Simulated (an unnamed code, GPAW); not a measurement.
# Accuracy in the optics of AgAs3 (model structure)

How far do the settings move the optical read-outs of AgAs3 (model structure)? The structure is a model built here, which may or may not match a known phase. It was built so: All Au replaced by Ag and Sb replaced by As in the Im-3m structure of Sb3Au. The cell is first relaxed with the unnamed code.

Program: GPAW 26.7.0. Level of theory: DFT, LDA, plane-wave PAW (GPAW data sets), scalar-relativistic, RPA, optical limit. Results are calculated unless marked as measured.

This is a report of a sequence of runs, with most program output left out.

### Step 1. Starting point

Symmetry: Im-3m, No. 229, cubic system. The conventional cell has a = 5.575 Å, b = 5.575 Å, c = 5.575 Å, α = 90.00°, β = 90.00°, γ = 90.00°. Nearest to Ag lie 6 As at 2.79 Å. Nearest to As lie 4 As at 2.79 Å and 2 Ag at 2.79 Å. All Au replaced by Ag and Sb replaced by As in the Im-3m structure of Sb3Au. Farther neighbours are not listed.

### Step 2. Relaxation

The structure was built or cut out here, so it is relaxed before any spectrum is computed.

This step: DFT, LDA, plane-wave PAW, default files, scalar-relativistic, relaxation (unnamed code).

Input file input.yaml:

```yaml
crystal:
  lattice:
    - [-2.7876745, 2.7876745, 2.7876745]
    - [2.7876745, -2.7876745, 2.7876745]
    - [2.7876745, 2.7876745, -2.7876745]
  atoms:
    - { symbol: Ag, position: [0.0, 0.0, 0.0] }
    - { symbol: As, position: [0.5, 0.5, 0.0] }
    - { symbol: As, position: [0.5, 0.0, 0.5] }
    - { symbol: As, position: [0.0, 0.5, 0.5] }
kpoints:
  mp_grid: { grid: [6, 6, 6] }
scf:
  occupations: { method: fermi_dirac, width: 0.05 }
hamiltonian:
  xc: lda
output:
  forces: true
  stress: true
relax:
  f_tol: 0.02
  max_steps: 50
  cell: {}
```

Command:

```sh
dft run input.yaml --threads 1 --pin off --max-ram 4096MiB --backend cpu --events-out ev --progress --plain --runs-dir out
```

It took 12 s on 1 thread of Arm Neoverse V1, shared host; peak memory 0.36 GiB.

The steps of the relaxation:

```
step  energy less that of the first step (eV)  largest force component (eV/Å)  pressure (GPa)  volume (Å³)
   1                                   0.0000                          0.0000          -11.02        86.65
   2                                  -0.5077                          0.0000           -0.82        74.59
   3                                  -0.5093                          0.0000            0.29        73.76
   4                                  -0.5095                          0.0000            0.00        73.98
  5*                                  -0.5072                          0.0000           -0.01        73.98
```

Relaxation steps marked * repeat the geometry before them on a plane-wave basis chosen anew for their cell, so energy and pressure can jump there.

Forces are held to the 48 operations that the run works with; a distortion that breaks them can't arise in this run.

```
conventional cell, symmetrised  before  after   change
                         a (Å)   5.575  5.289   -5.1 %
                         b (Å)   5.575  5.289   -5.1 %
                         c (Å)   5.575  5.289   -5.1 %
              volume (Å³/atom)   21.66  18.49  -14.6 %
```

The relaxed structure:

```
Ag As
1.0
    -2.64449    2.64449    2.64449
     2.64449   -2.64449    2.64449
     2.64449    2.64449   -2.64449
Ag As
1 3
Cartesian
  0.0000 0.0000 0.0000
  0.0000 0.0000 2.6445
  0.0000 2.6445 0.0000
  2.6445 0.0000 0.0000
```

The relaxation ends with a pressure of -0.01 GPa.

### Step 3. Ground state

First the ground state: is it a metal or has it a gap?

This step: DFT, LDA, plane-wave PAW (GPAW data sets), scalar-relativistic, ground state (GPAW 26.7.0).

Input file gs.py:

```python
from ase import Atoms
from ase.dft.bandgap import bandgap
from gpaw import GPAW, PW, FermiDirac

atoms = Atoms(['Ag', 'As', 'As', 'As'],
              cell=[[-2.644494724500, 2.644494724500, 2.644494724500],
                    [2.644494724500, -2.644494724500, 2.644494724500],
                    [2.644494724500, 2.644494724500, -2.644494724500]],
              scaled_positions=[[1.000000000000, 0.000000000000, 0.000000000000],
                                [0.500000000000, 0.500000000000, 0.000000000000],
                                [0.500000000000, 0.000000000000, 0.500000000000],
                                [0.000000000000, 0.500000000000, 0.500000000000]],
              pbc=[True, True, True])
atoms.calc = GPAW(mode=PW(450), xc='LDA', kpts={'size': (6, 6, 6), 'gamma': True},
                  occupations=FermiDirac(0.05), maxiter=150, txt='gs.txt')
print('energy (eV)', atoms.get_potential_energy())
print('Fermi level (eV)', atoms.calc.get_fermi_level())
print('valence electrons', atoms.calc.get_number_of_electrons())
print('gap (eV)', bandgap(atoms.calc, output=None)[0])
print('direct gap (eV)', bandgap(atoms.calc, direct=True, output=None)[0])
atoms.calc.write('gs.gpw')
```

Command:

```sh
OMP_NUM_THREADS=1 python gs.py
```

Read-outs, printed or worked out from the files:

| Quantity | Value |
| --- | --- |
| energy | -19.48 eV |
| Fermi energy | 7.748 eV |
| electrons | 32 |

There are states at the Fermi level within the smearing, so the occupations stay smeared and the carriers get a Drude term.

### Step 4. Bands for the response

At the fixed density, many empty bands are solved on the mesh of the response, since the spectrum sums over them.

This step: DFT, LDA, plane-wave PAW (GPAW data sets), scalar-relativistic, bands at fixed density (GPAW 26.7.0).

Input file nscf.py:

```python
from ase.dft.bandgap import bandgap
from gpaw import GPAW, FermiDirac

calc = GPAW('gs.gpw').fixed_density(kpts={'size': (12, 12, 12), 'gamma': True}, nbands=58, convergence={'bands': 52},
                                    occupations=FermiDirac(0.05), txt='nscf.txt')
print('gap (eV)', bandgap(calc, output=None)[0])
print('direct gap (eV)', bandgap(calc, direct=True, output=None)[0])
print('top band over the Fermi level (eV)', min(calc.get_eigenvalues(kpt=k)[51] for k in range(len(calc.get_ibz_k_points()))) - calc.get_fermi_level())
calc.write('full.gpw', mode='all')
```

Command:

```sh
OMP_NUM_THREADS=1 python nscf.py
```

### Step 5. Dielectric function, RPA

Transitions between filled and empty bands, summed over the zone, give the optical response, so mesh, band count and broadening shape it.

The induced potential is part of this response.

This step: DFT, LDA, plane-wave PAW (GPAW data sets), scalar-relativistic, RPA, optical limit (GPAW 26.7.0).

Input file df.py:

```python
from gpaw.response.df import DielectricFunction

df = DielectricFunction('full.gpw', frequencies={'type': 'nonlinear', 'domega0': 0.03, 'omega2': 8},
                        ecut=50,
                        eta=0.05,
                        nbands=52,
                        rate=0.2,
                        txt='df.txt')
for direction in ['x']:
    df.get_dielectric_function(xc='RPA', direction=direction, filename=f'df_{direction}.csv')
```

Command:

```sh
OMP_NUM_THREADS=1 python df.py
```

This step gave:

| Property | Result |
| --- | --- |
| centre of weight of the strongest loss peak in the window | 20.26 eV |

The Im ε, E ∥ x has structure finer than the step of the table below, so its rows give means over 0.5 eV, whole bins alone (the curve runs from 0.619 to 25.0 eV). Peaks (eV: height): 1.28: 58.5, 1.49: 54.2.

Sum at mesh points, not converged in k. Table of Im ε, E ∥ x by photon energy; means over each step:

photon energy (eV), Im ε, E ∥ x and a bar:
```
      1.0         88 ##############################
      1.5         47 ################
      2.0         14 #####
      2.5          8 ###
      3.0          8 ###
      3.5          8 ###
      4.0          5 ##
      4.5          4 #
      5.0          3 #
      5.5          4 #
      6.0          4 #
      6.5          3 #
      7.0          4 #
      7.5          3 #
      8.0          3 #
      8.5          3 #
      9.0          2 #
      9.5          2 #
     10.0          2 #
     10.5          2 #
     11.0          1 
     11.5          1 
     12.0          1 
     12.5          1 
     13.0          1 
     13.5          1 
     14.0          1 
     14.5          1 
     15.0          1 
     15.5          1 
     16.0          1 
     16.5          1 
     17.0          0 
     17.5          0 
     18.0          0 
     18.5          0 
     19.0          0 
     19.5          0 
     20.0          0 
     20.5          0 
     21.0          0 
     21.5          0 
     22.0          0 
     22.5          0 
     23.0          0 
     23.5          0 
     24.0          0 
     24.5          0
```

### Step 6. Fewer bands

Transitions reach only as high as the empty bands summed, and the bands left out also lower the static response.

Changes to df.py since step 5:

```diff
@@ -5,3 +5,3 @@
                         eta=0.05,
-                        nbands=52,
+                        nbands=28,
                         rate=0.2,
```

Command:

```sh
OMP_NUM_THREADS=1 python df.py
```

The runs together. Table of Im ε by photon energy; read off at these points:

```
photon energy (eV)  base run  fewer bands
               1.0      88.0         87.8
               1.3      58.3         58.1
               1.5      53.2         53.0
               2.0      13.3         13.3
               3.0      7.89         7.80
               3.3      9.75         9.60
               4.0      6.85         6.82
               5.0      3.97         3.93
               6.0      3.55         3.54
               7.0      4.03         4.02
               8.0      2.45         2.44
               9.0      2.51         2.51
              10.0      1.91         1.94
              11.0      1.53         1.56
              12.0      1.44            -
              13.0      1.29            -
              14.0     0.820            -
              15.0     0.763            -
              16.0     0.574            -
              17.0     0.477            -
              18.0     0.444            -
              19.0     0.355            -
              20.0     0.422            -
              21.0     0.321            -
              22.0     0.264            -
              23.0     0.235            -
              24.0     0.229            -
```

The most distinct maxima of the Im ε (base run) lie at 1.28 and 1.49 eV, the highest at 1.28 eV. 

### Step 7. Broadening, 0.5 eV

The broadening is typed; it stands in for lifetimes and for the finite mesh, and it sets peak heights.

Changes to df.py since step 6:

```diff
@@ -4,4 +4,4 @@
                         ecut=50,
-                        eta=0.05,
-                        nbands=28,
+                        eta=0.5,
+                        nbands=52,
                         rate=0.2,
```

Command:

```sh
OMP_NUM_THREADS=1 python df.py
```

The Im ε has structure finer than the step of the table below, so its rows give means over 0.5 eV, whole bins alone (the curve runs from 0.619 to 25.0 eV). Peaks (eV: height): base run 1.28: 58.5, 1.49: 54.2.

The runs together. Table of Im ε by photon energy; means over each step:

```
photon energy (eV)  base run  broadening, 0.5 eV
               1.0      87.7                92.1
               1.5      47.4                42.3
               2.0      14.4                22.2
               2.5      7.76                12.9
               3.0      8.04                9.63
               3.5      8.10                7.90
               4.0      5.41                6.15
               4.5      4.27                4.94
               5.0      3.19                4.31
               5.5      4.22                4.08
               6.0      3.83                3.78
               6.5      3.24                3.50
               7.0      3.51                3.30
               7.5      2.87                2.99
               8.0      2.66                2.71
               8.5      2.51                2.53
               9.0      2.43                2.36
               9.5      2.14                2.13
              10.0      1.75                1.90
              10.5      1.68                1.73
              11.0      1.45                1.59
              11.5      1.46                1.50
              12.0      1.43                1.44
              12.5      1.45                1.38
              13.0      1.29                1.26
              13.5      1.12                1.10
              14.0     0.813               0.949
              14.5     0.812               0.855
              15.0     0.737               0.772
              15.5     0.614               0.689
              16.0     0.565               0.623
              16.5     0.515               0.573
              17.0     0.492               0.532
              17.5     0.446               0.494
              18.0     0.426               0.465
              18.5     0.412               0.438
              19.0     0.365               0.412
              19.5     0.370               0.399
              20.0     0.395               0.387
              20.5     0.337               0.362
              21.0     0.314               0.336
              21.5     0.294               0.314
              22.0     0.261               0.293
              22.5     0.266               0.279
              23.0     0.240               0.265
              23.5     0.231               0.253
              24.0     0.227               0.243
              24.5     0.224               0.236
```

The centre of weight of the strongest loss peak stays at 20.3 eV.

### Step 8. Local-field cutoff, 20 eV

The size of the dielectric matrix is changed.

Changes to df.py since step 7:

```diff
@@ -3,4 +3,4 @@
 df = DielectricFunction('full.gpw', frequencies={'type': 'nonlinear', 'domega0': 0.03, 'omega2': 8},
-                        ecut=50,
-                        eta=0.5,
+                        ecut=20,
+                        eta=0.05,
                         nbands=52,
```

Command:

```sh
OMP_NUM_THREADS=1 python df.py
```

This step gave:

```
centre of weight of the strongest loss peak in the window : 20.83 eV
```

The local-field cutoff is low, so local fields may not be converged.

The Im ε has structure finer than the step of the table below, so its rows give means over 0.5 eV, whole bins alone (the curve runs from 0.619 to 25.0 eV). Peaks (eV: height): base run 1.28: 58.5, 1.49: 54.2; local-field cutoff, 20 eV 1.28: 58.7, 1.49: 54.4.

The runs together. Table of Im ε by photon energy; means over each step:

```
photon energy (eV)  base run  local-field cutoff, 20 eV
               1.0      87.7                       87.7
               1.5      47.4                       47.3
               2.0      14.4                       14.3
               2.5      7.76                       7.76
               3.0      8.04                       8.04
               3.5      8.10                       8.05
               4.0      5.41                       5.35
               4.5      4.27                       4.16
               5.0      3.19                       3.18
               5.5      4.22                       4.44
               6.0      3.83                       4.10
               6.5      3.24                       3.62
               7.0      3.51                       4.04
               7.5      2.87                       3.33
               8.0      2.66                       3.15
               8.5      2.51                       3.02
               9.0      2.43                       2.82
               9.5      2.14                       2.45
              10.0      1.75                       2.00
              10.5      1.68                       1.97
              11.0      1.45                       1.76
              11.5      1.46                       1.87
              12.0      1.43                       1.76
              12.5      1.45                       1.58
              13.0      1.29                       1.33
              13.5      1.12                       1.05
              14.0     0.813                      0.821
              14.5     0.812                      0.804
              15.0     0.737                      0.704
              15.5     0.614                      0.576
              16.0     0.565                      0.535
              16.5     0.515                      0.507
              17.0     0.492                      0.469
              17.5     0.446                      0.437
              18.0     0.426                      0.415
              18.5     0.412                      0.397
              19.0     0.365                      0.361
              19.5     0.370                      0.334
              20.0     0.395                      0.316
              20.5     0.337                      0.273
              21.0     0.314                      0.245
              21.5     0.294                      0.236
              22.0     0.261                      0.220
              22.5     0.266                      0.222
              23.0     0.240                      0.198
              23.5     0.231                      0.187
              24.0     0.227                      0.188
              24.5     0.224                      0.186
```

The centre of weight of the strongest loss peak goes from 20.3 to 20.8 eV.

### Step 9. Results

```yaml
centre_of_weight_of_the_strongest_loss_peak_in_the_window_first_axis: 20.3 eV
```

In words: The centre of weight of the loss peak moves most in “local-field cutoff, 20 eV” (+3 %). It changes by under 1 % in “broadening, 0.5 eV”. The carriers' damping of 0.2 eV is typed, not computed; it shapes the response at the lowest energies. In this version of GPAW the matrix elements of the optical limit are incomplete, which can lower ε − 1 by up to a tenth where first-row anions or d states rule, and shift it by more in d metals. GPAW's carrier term has the form −ωp²/(ω + i·rate)², which damps like twice the rate and fails at low energy, so the curves leave the lowest energies out. In the base run the sum runs over mesh points 0.14 Å⁻¹ apart with no interpolation, so peaks are partly noise of the mesh, and the Drude plasma energy, a sum over the Fermi surface, isn't converged.

[Machine, clock and banner lines and Python warnings are left out of the logs.]

[Logs are printed without paths, hosts, clocks, repeated set-up lines and the standing remarks that a program may print on its own settings, such as how far it seeks lower states.]

[Hosts, paths, dates, database ids (printed as entryN), source tags and the programs' standing remarks are cut or masked in the printed files.]
